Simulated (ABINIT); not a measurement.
## Quasiparticle gap of TlBr (Pm-3m) in ABINIT

Wanted: ground state, empty states, screening and self-energy for TlBr (Pm-3m).

Method: PBE and many-body steps on it, plane waves, in ABINIT 10.8.3.

Report form: the programs' logs are mostly left out.

## 1. The structure

Symmetry: Pm-3m, No. 221, cubic system. Conventional cell: a = 3.980 Å, b = 3.980 Å, c = 3.980 Å, α = 90.00°, β = 90.00°, γ = 90.00°. Nearest to Tl lie 8 Br at 3.45 Å. Br has 8 Tl at 3.45 Å nearest. Farther neighbours and most contacts between anions are not listed.

The cell and positions come from the Crystallography Open Database and are kept as given unless a step says otherwise. Spin-orbit coupling is left out unless a step names it.

## 2. Ground state

This step: ABINIT 10.8.3; DFT, PBE, plane waves, norm-conserving pseudopotentials.

The ground-state density comes first.

The input, run.abi:

```
acell 3*1.0 Angstrom
rprim 
  3.980000000000 0.000000000000 0.000000000000
  0.000000000000 3.980000000000 0.000000000000
  0.000000000000 0.000000000000 3.980000000000
ntypat 2
znucl 81 35
natom 2
typat 1 2
xred 
  0.000000000000 0.000000000000 0.000000000000
  0.500000000000 0.500000000000 0.500000000000
pp_dirpath "pseudos"
pseudos "Tl.upf, Br.upf"
ecut 34
ngkpt 6 6 6
nshiftk 1
shiftk 0 0 0
kptopt 1
chksymbreak 0
nband 24
occopt 1
tolvrs 1e-10
nstep 60
prtwf 0
optforces 0
optstress 0
indata_prefix "in"
outdata_prefix "out"
tmpdata_prefix "tmp"
```

On the command line:

```bash
> OMP_NUM_THREADS=1 mpirun -n 8 abinit run.abi > log
```

The job ended after 12 s (8 MPI ranks of AMD EPYC 7B13 (Zen 3), shared host; peak memory 0.6 GiB).

Numbers from this step:

| Property | Result |
| --- | --- |
| total energy | -8884.3398 eV |
| gap | 1.863 eV |
| k of the valence top | 0.5, 0, 0 |
| k of the conduction bottom | 0.5, 0, 0 |
| least direct gap | 1.863 eV |

The gap is direct, at (0.500, 0.000, 0.000).

## 3. Bands along the symmetry lines

Levels along a band path, at the cheap level, show where the edges lie and whether the meshes to come will hold them.

The input, run.abi:

```
acell 3*1.0 Angstrom
rprim 
  3.980000000000 0.000000000000 0.000000000000
  0.000000000000 3.980000000000 0.000000000000
  0.000000000000 0.000000000000 3.980000000000
ntypat 2
znucl 81 35
natom 2
typat 1 2
xred 
  0.000000000000 0.000000000000 0.000000000000
  0.500000000000 0.500000000000 0.500000000000
pp_dirpath "pseudos"
pseudos "Tl.upf, Br.upf"
ecut 34
iscf -2
irdden 1
kptopt 0
nkpt 50
kpt 
  0.00000000 0.00000000 0.00000000
  0.00000000 0.06250000 0.00000000
  0.00000000 0.12500000 0.00000000
  0.00000000 0.18750000 0.00000000
  0.00000000 0.25000000 0.00000000
  0.00000000 0.31250000 0.00000000
  0.00000000 0.37500000 0.00000000
  0.00000000 0.43750000 0.00000000
  0.00000000 0.50000000 0.00000000
  0.06250000 0.50000000 0.00000000
  0.12500000 0.50000000 0.00000000
  0.18750000 0.50000000 0.00000000
  0.25000000 0.50000000 0.00000000
  0.31250000 0.50000000 0.00000000
  0.37500000 0.50000000 0.00000000
  0.43750000 0.50000000 0.00000000
  0.50000000 0.50000000 0.00000000
  0.43750000 0.43750000 0.00000000
  0.37500000 0.37500000 0.00000000
  0.31250000 0.31250000 0.00000000
  0.25000000 0.25000000 0.00000000
  0.18750000 0.18750000 0.00000000
  0.12500000 0.12500000 0.00000000
  0.06250000 0.06250000 0.00000000
  0.00000000 0.00000000 0.00000000
  0.06250000 0.06250000 0.06250000
  0.12500000 0.12500000 0.12500000
  0.18750000 0.18750000 0.18750000
  0.25000000 0.25000000 0.25000000
  0.31250000 0.31250000 0.31250000
  0.37500000 0.37500000 0.37500000
  0.43750000 0.43750000 0.43750000
  0.50000000 0.50000000 0.50000000
  0.43750000 0.50000000 0.43750000
  0.37500000 0.50000000 0.37500000
  0.31250000 0.50000000 0.31250000
  0.25000000 0.50000000 0.25000000
  0.18750000 0.50000000 0.18750000
  0.12500000 0.50000000 0.12500000
  0.06250000 0.50000000 0.06250000
  0.00000000 0.50000000 0.00000000
  0.50000000 0.50000000 0.50000000
  0.50000000 0.50000000 0.43750000
  0.50000000 0.50000000 0.37500000
  0.50000000 0.50000000 0.31250000
  0.50000000 0.50000000 0.25000000
  0.50000000 0.50000000 0.18750000
  0.50000000 0.50000000 0.12500000
  0.50000000 0.50000000 0.06250000
  0.50000000 0.50000000 0.00000000
istwfk *1
nband 26
nbdbuf 2
tolwfr 1e-08
nstep 40
prtwf 0
prtvol 0
indata_prefix "in"
outdata_prefix "out"
tmpdata_prefix "tmp"
```

The job ended after 12 s (8 MPI ranks; peak memory 0.62 GiB).

Numbers from this step:

* gap: 1.863 eV
* k of the valence top: 0, 0.5, 0
* k of the conduction bottom: 0, 0.5, 0
* least direct gap: 1.863 eV

The gap is 1.863 eV, as in the run before at this level.

The electronic bands at the labelled points (eV, zero at the top of the highest filled band):

```
    point  band 16  band 17  band 18  band 19  band 20  band 21  band 22  band 23
        Γ    -4.65    -1.30    -1.30    -1.30     7.02     7.02     7.23     7.23
  halfway    -5.10    -1.07    -1.07    -0.92     4.08     6.49     6.49     7.40
        X    -5.53    -0.80    -0.80     0.00     1.86     5.77     5.77     8.02
  halfway    -4.99    -2.10    -1.12    -0.76     3.40     5.11     6.39     8.68
        M    -3.75    -2.93    -2.93    -0.72     4.87     4.87     7.39     7.70
  halfway    -4.98    -2.18    -0.92    -0.37     3.63     5.45     6.50     8.65
        Γ    -4.65    -1.30    -1.30    -1.30     7.02     7.02     7.23     7.23
  halfway    -4.73    -1.84    -1.84    -0.57     4.45     4.45     4.91     9.99
        R    -2.75    -1.92    -1.92    -1.92     2.15     2.15     2.15    12.81
  halfway    -4.47    -2.07    -1.43    -1.39     3.49     3.64     5.83     9.76
        X    -5.53    -0.80    -0.80     0.00     1.86     5.77     5.77     8.02
jump to R    -2.75    -1.92    -1.92    -1.92     2.15     2.15     2.15    12.81
  halfway    -3.34    -2.49    -2.49    -1.38     3.42     3.42     4.13     9.71
        M    -3.75    -2.93    -2.93    -0.72     4.87     4.87     7.39     7.70
```

## 4. Empty states on the mesh, 4×4×4 mesh, 274 bands

The sums over transitions need many empty states on a uniform mesh; this step solves for them.

The input, run.abi:

```
acell 3*1.0 Angstrom
rprim 
  3.980000000000 0.000000000000 0.000000000000
  0.000000000000 3.980000000000 0.000000000000
  0.000000000000 0.000000000000 3.980000000000
ntypat 2
znucl 81 35
natom 2
typat 1 2
xred 
  0.000000000000 0.000000000000 0.000000000000
  0.500000000000 0.500000000000 0.500000000000
pp_dirpath "pseudos"
pseudos "Tl.upf, Br.upf"
ecut 34
ngkpt 4 4 4
nshiftk 1
shiftk 0 0 0
kptopt 1
chksymbreak 0
irdden 1
istwfk *1
nband 274
prtvol 0
optdriver 6
gwr_task "HDIAGO"
paral_kgb 0
occopt 1
indata_prefix "in"
outdata_prefix "out"
tmpdata_prefix "tmp"
```

Wall time 66 s (8 MPI ranks); peak memory 7.5 GiB.

Numbers from this step:

* gap: 1.862 eV
* k of the valence top: 0.5, 0, 0
* k of the conduction bottom: 0.5, 0, 0
* least direct gap: 1.862 eV
* k points computed: 10
* lowest point of the top converged band, above the valence top: 133.6369 eV

On this mesh the gap is 1.862 eV.

## 5. Screening, 4×4×4 mesh, 266 bands, screening to 209.5 eV

The RPA dielectric matrix is built and inverted for each q.

This step: RPA screening on PBE, plane waves, norm-conserving pseudopotentials.

run.abi: that of step 4 with these lines changed.

```diff
@@ -20,10 +20,11 @@
 chksymbreak 0
-irdden 1
 istwfk *1
-nband 274
-prtvol 0
-optdriver 6
-gwr_task "HDIAGO"
-paral_kgb 0
 occopt 1
+irdwfk 1
+optdriver 3
+nband 266
+ecuteps 7.7
+inclvkb 2
+awtr 1
+symchi 1
 indata_prefix "in"
```

It took 1.9 min on 8 MPI ranks; peak memory 2.9 GiB; 15 min of CPU time.

Numbers from this step:

* ε∞ with local fields, on this mesh, along the program's q direction: 6.526
* the same without local fields: 7.551
* plasma frequency: 28.83 eV
* plane waves in the screening matrix: 461

Local fields lower ε∞ by 14 %. On a Γ-centred mesh this coarse the value itself is usually too large, while a short band sum pulls it down.

## 6. Self-energy, 4×4×4 mesh, 266 bands, screening to 209.5 eV

The self-energy is evaluated for the states that the input lists, and the levels follow from it, in one-shot runs by the linearised quasiparticle equation.

This step: G0W0 on PBE, plane waves, norm-conserving pseudopotentials.

run.abi: that of step 5 with these lines changed.

```diff
@@ -23,8 +23,17 @@
 irdwfk 1
-optdriver 3
+optdriver 4
 nband 266
+gwcalctyp 0
+ecutsigx 34
+symsigma 1
+nkptgw 2
+kptgw 
+  0.5000000000 0.0000000000 0.0000000000
+  0.0000000000 0.0000000000 0.0000000000
+bdgw 
+  17 22
+  17 21
 ecuteps 7.7
-inclvkb 2
-awtr 1
-symchi 1
+irdscr 1
+ppmodel 1
 indata_prefix "in"
```

It took 56 s on 8 MPI ranks; peak memory 3.1 GiB; 7.4 min of CPU time.

This step gave:

| Property | Result |
| --- | --- |
| G0W0 gap on the points computed | 3.515 eV |
| starting gap on the mesh | 1.862 eV |
| k of the valence top | 0.5, 0, 0 |
| k of the conduction bottom | 0.5, 0, 0 |
| Z at the valence top | 0.807 |
| Z at the conduction bottom | 0.832 |
| least direct G0W0 gap on the computed points | 3.515 eV |

The gap on the mesh goes from 1.86 eV to 3.51 eV, a correction of +1.65 eV.

Limits: finite bands, cutoff and mesh; no spin-orbit coupling; coarse k mesh. v1 is the top filled band, c1 the lowest empty one. Levels before and after the correction, in eV, zero at the valence-band top of each column:

```
           conduction bottom  valence top
Kohn-Sham               1.86         0.00
     G0W0               3.52         0.00
```

```
                     level  energy (eV)
Kohn-Sham  (0.5 0 0) v3-v2       -0.802
Kohn-Sham     (0.5 0 0) v1        0.000
Kohn-Sham     (0.5 0 0) c1        1.862
Kohn-Sham  (0.5 0 0) c2-c3        5.772
     G0W0  (0.5 0 0) v3-v2       -1.128
     G0W0     (0.5 0 0) v1        0.000
     G0W0     (0.5 0 0) c1        3.515
     G0W0  (0.5 0 0) c2-c3        7.832
```

## 7. Where the time went

Times are wall times on 8 MPI ranks of AMD EPYC 7B13 (Zen 3), shared host, good to a factor of about two.

```
                          step     time  share  memory (GiB)
                  ground state     12 s    5 %           0.6
bands along the symmetry lines     12 s    5 %          0.62
      empty states on the mesh     66 s   26 %           7.5
                     screening  1.9 min   43 %           2.9
                   self-energy     56 s   22 %           3.1
```

## 8. Summary of results

```json
{"PBE gap": "1.86 eV, direct", "G0W0 gap on the mesh": "3.51 eV", "GW settings": "4×4×4 mesh, 266 bands, screening to 209.5 eV, Godby-Needs plasmon pole", "known limits": "not at the basis limit; no spin-orbit coupling; coarse k mesh"}
```

**Reading.** G0W0 moves the gap on the mesh from 1.86 eV to 3.51 eV (+1.65 eV), with Z of 0.81 and 0.83 at the edges. Local fields lower the RPA ε∞ on this mesh from 7.55 to 6.53; a Γ-centred mesh this coarse tends to raise both, most where the direct gap is narrow, while a short band sum lowers them. Only 2 of the mesh's irreducible points were corrected, so a valley elsewhere could overtake. The dearest step here is «screening». Bands and cutoff are finite, so the gap is not at the basis limit. The miss can reach some tenths of an eV and take either sign; the mesh is an error of its own. In the G0W0 run levels were corrected at 2 k points alone, so a gap called «on the mesh» is the least over those, and an edge elsewhere would be missed. The 4×4×4 mesh is coarse for this cell, which bears on the long-range parts of exchange and screening. Where an edge is built on 6p states of lead, bismuth or thallium, scalar-relativistic gaps usually stand too wide, by a few tenths to over one eV. The many-body steps are scalar-relativistic: spin-orbit coupling is not in them.

[Paths, hosts, dates, memory and timing lines, banners, echoed tables and standing remarks are left out of the program output.]

[Logs are printed without paths, hosts, clocks, repeated set-up lines and the standing remarks that a program may print on its own settings, such as how far it seeks lower states.]

[Runs of the session that timed out or met a known fault of the program may be left out.]

[Hosts, paths, dates, database ids (printed as entryN), source tags and the programs' standing remarks are cut or masked in the printed files.]

[G0W0 gaps are taken among the corrected bands and points alone; a level outside them can change the order at an edge.]

[Where the unnamed code stands beside ABINIT at settings called matched, ABINIT's density can come from a denser mesh and the files from another edition; pairs whose starting gaps differed by over 0.03 eV were left out, so agreement reads better than it is.]
